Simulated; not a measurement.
# MgS (F-43m):S_i (6-fold void), thermodynamic levels from a 54-atom cell, part 2 of 2

Aim: at which Fermi levels does S_i (6-fold void) in MgS (F-43m) change its charge? The model is a cell of 54 host atoms with 1 S put in.

Place-levels on r2SCAN runs: charge-transition levels and formation energies with image-charge correction and potential alignment at the atomic sites; PAW set soft_1.

So far. Step 3 (place-levels, r2SCAN): Under r2SCAN the gap is 4.14 eV, (+1/0) 0.42, (0/−1) 3.73, (−1/−2) 2.93 eV; the steps are inverted, so the lowest state changes at (0/−2) 3.33 eV.

## Step 4: Effect of the sampling

The relaxations' own energies give the levels at their sampling, for comparison.

Input file levels.relax_mesh.yaml:

```yaml
host:
  run: host.relax.run
states: [qm2.relax.run, qm1_M1.relax.run, q0.relax.run, qp1_M1.relax.run]
chemical_potentials:
  S:
    energy: -905.804739
    dataset: "<sha256 of the dataset>"
```

Run with:

```console
$ dft place-levels levels.relax_mesh.yaml -- --threads 4 --pin off --max-ram 15073MiB
```

Numbers of over 12 decimals in the logs are rounded to 6 here.

Log:

```text
(+1/0) 0.549 eV above the valence edge, 3.583 eV under the conduction edge
[...]
formation energy of charge +1: +1.033 eV with the Fermi level at the valence edge
formation energy of charge 0: +1.582 eV with the Fermi level at the valence edge
formation energy of charge -1: +5.259 eV with the Fermi level at the valence edge
formation energy of charge -2: +8.180 eV with the Fermi level at the valence edge
  edges by r2scan, gap 4.131 eV; the host is sampled to repeats of 12.01 Å
[... the lines on each state left out ...]
```

Elapsed: 0.13 s, on 4 threads of Arm Neoverse V1, shared host.

Levels between neighbouring charges, in eV above the valence top:

```csv
,gap (eV),(+1/0),(0/−1),(−1/−2)
"one point at (¼, ¼, ¼)",4.13,0.55,3.68,2.92
a 2×2×2 shifted mesh,4.14,0.42,3.73,2.93
```

Going from one point at (¼, ¼, ¼) to a 2×2×2 shifted mesh moves the levels that carry no band-filling term by up to 0.13 eV and formation energies against the elements by up to 0.25 eV.

## Step 5: Placing the levels, PBEsol

PBEsol on the same structure is run to see how far the result rests on the functional, though not on the errors that semilocal functionals share; the sampling changes too, to one point at (¼, ¼, ¼), so differences hold both changes.

Input file qm2.pbesol/input.yaml:

```yaml
crystal:
  checkpoint: "../qm2.relax.run"
  host: checkpoint
total_charge: -2
basis:
  ecutwfc: 420
  xc_grid: 2
hamiltonian:
  xc: pbesol
  pseudopotentials: { kind: paw, paw: { folder: soft_1 }, xc_functional: pbe }
kpoints:
  mp_grid: { grid: [1, 1, 1], shift: [0.25, 0.25, 0.25] }
scf:
  occupations: { method: fermi_dirac, width: 0.01 }
  max_iter: 60
output:
  forces: true
  eigenvalues: true
  charged_corrections:
    epsilon: 4.14
    static_epsilon: 6.73
    defect_position: [0.708333, 0.208333, 0.208333]
  eigenstates: { localisation: true }
  populations: true
  band_densities: [{ bands: [v1, v1] }, { bands: [c1, c1] }]
  write_density: true
  write_potential: true
  volumetric_format: npy
checkpoint:
  write: "../qm2.pbesol.run"
  compress: false
  write_wavefunctions: false
  write_every: 100000
```

It took 26 s on 4 threads; peak memory 2 GiB.

Input file levels.pbesol.yaml:

```yaml
host:
  run: host.pbesol.run
states: [qm2.pbesol.run, qm1_M1.pbesol.run, q0.pbesol.run, qp1_M1.pbesol.run]
geometry_from:
  qm2.pbesol.run: qm2.relax.run
  qm1_M1.pbesol.run: qm1_M1.relax.run
  q0.pbesol.run: q0.relax.run
  qp1_M1.pbesol.run: qp1_M1.relax.run
  host.pbesol.run: host.relax.run
chemical_potentials:
  S:
    energy: -884.879195
    dataset: "<sha256 of the dataset>"
```

Run with:

```console
$ dft place-levels levels.pbesol.yaml -- --threads 4 --pin off --max-ram 15073MiB
```

Log:

```text
(+1/0) 0.442 eV above the valence edge, 2.835 eV under the conduction edge
(0/-1) 3.411 eV above the valence edge, in the conduction band; not on the lower envelope
[...]
formation energy of charge +1: +0.800 eV with the Fermi level at the valence edge
formation energy of charge 0: +1.242 eV with the Fermi level at the valence edge
formation energy of charge -1: +4.653 eV with the Fermi level at the valence edge
formation energy of charge -2: +7.292 eV with the Fermi level at the valence edge
  edges by pbesol, gap 3.276 eV; the host is sampled to repeats of 12.01 Å
[... the lines on each state left out ...]
```

It took 0.24 s on 4 threads.

Under PBEsol the gap is 3.28 eV, (+1/0) 0.44, (0/−1) 3.41 (outside the gap), (−1/−2) 2.64 eV; the steps are inverted, so the lowest state changes at (0/−2) 3.02 eV.

## Step 6: A changed set-up

In this try the input is made faulty on purpose, to show what that does.

Another version of the file is tried.

levels.try0.yaml is levels.point.yaml with these lines changed:

```diff
-  run: host.point.run
+  run: qm2.point.run
```

Run with:

```console
$ dft place-levels levels.try0.yaml -- --threads 4 --pin off --max-ram 15073MiB
```

Log:

```text
Error: geometry_from (host.point.run): no state or end of a change is of that run, nor, for geometry_from, the host
```

It took 0.01 s on 4 threads of Arm Neoverse V1, shared host.

The change: a defect cell named as host.

No levels were formed: the file was rejected.

## Step 7: The ladder

Levels between neighbouring charges, in eV above each run's own valence top:

```
                                        gap (eV)  (+1/0)  (0/−1)  (−1/−2)  CPU time a state at this stage (restarts are quicker than cold starts)
            r2SCAN, 2×2×2 shifted mesh      4.14    0.42    3.73     2.93                                                                  20 min
PBEsol on r2SCAN structures, (¼, ¼, ¼)      3.28    0.44    3.41     2.64                                                                 2.9 min
```

## Step 8: What came out

```json
{
 "gap of the host": "4.14 eV (r2SCAN)",
 "level (plus 1/0)": "0.42 eV above the valence top",
 "level (0/minus 1)": "3.73 eV above the valence top, not a change between lowest states",
 "level (minus 1/minus 2)": "2.93 eV above the valence top, not a change between lowest states",
 "level (0/minus 2)": "3.33 eV above the valence top",
 "lowest of the charges placed, just above the valence top (0.02 eV)": "+1",
 "lowest of the charges placed, just below the conduction bottom (0.02 eV)": "−2",
 "lowest formation energy at mid-gap of the charges run, elemental references": "1.70 eV"
}
```

Of the charges placed (−2, −1, 0 and +1), the lowest changes at 0.42 eV (+1/0) and 3.33 eV (0/−2) above the valence top, in a gap of 4.14 eV. (+1/0) lies nearer to a band edge than the share of the finite-size correction in it (0.44 eV), and that correction holds for a localised charge alone. (0/−2) passes over charge −1, which lies 0.40 eV above the two there; a lower structure or spin state of it, if missed, would change that. Charges above +1 and below −2 were not placed, so these runs say nothing of levels that involve them. States placed: +1 at 1 μB; 0 at 0 μB; −1 at 1 μB; −2 at 0 μB. Other spin states or structures, where not listed, weren't placed. At charge −2, −1, 0 and +1 the atom put in ends up to 1.4 Å from its starting place, so the name tells the start alone and the levels can join different sites. Going from one point at (¼, ¼, ¼) to a 2×2×2 shifted mesh moves the levels that carry no band-filling term by up to 0.13 eV and formation energies against the elements by up to 0.25 eV. What this leaves open: r2SCAN makes the gap too small and tends to spread out bound carriers; force components of up to 0.19 eV/Å remain in a run at the final settings.

[Logs are printed without paths, hosts, clocks, repeated set-up lines and the standing remarks that a program may print on its own settings, such as how far it seeks lower states.]

[Hosts, paths, dates, database ids (printed as entryN), source tags and the programs' standing remarks are cut or masked in the printed files.]

[Where a table of states has a column of steps, it counts the stored structures, which are thinned; the runs took as many ionic steps or more.]

[A defect's name tells the site on which it was built; relaxed atoms can leave that site.]

[For some hosts the program warned that the k-mesh of the response run may be too coarse for force constants and the static dielectric constant; such warnings are not shown here.]
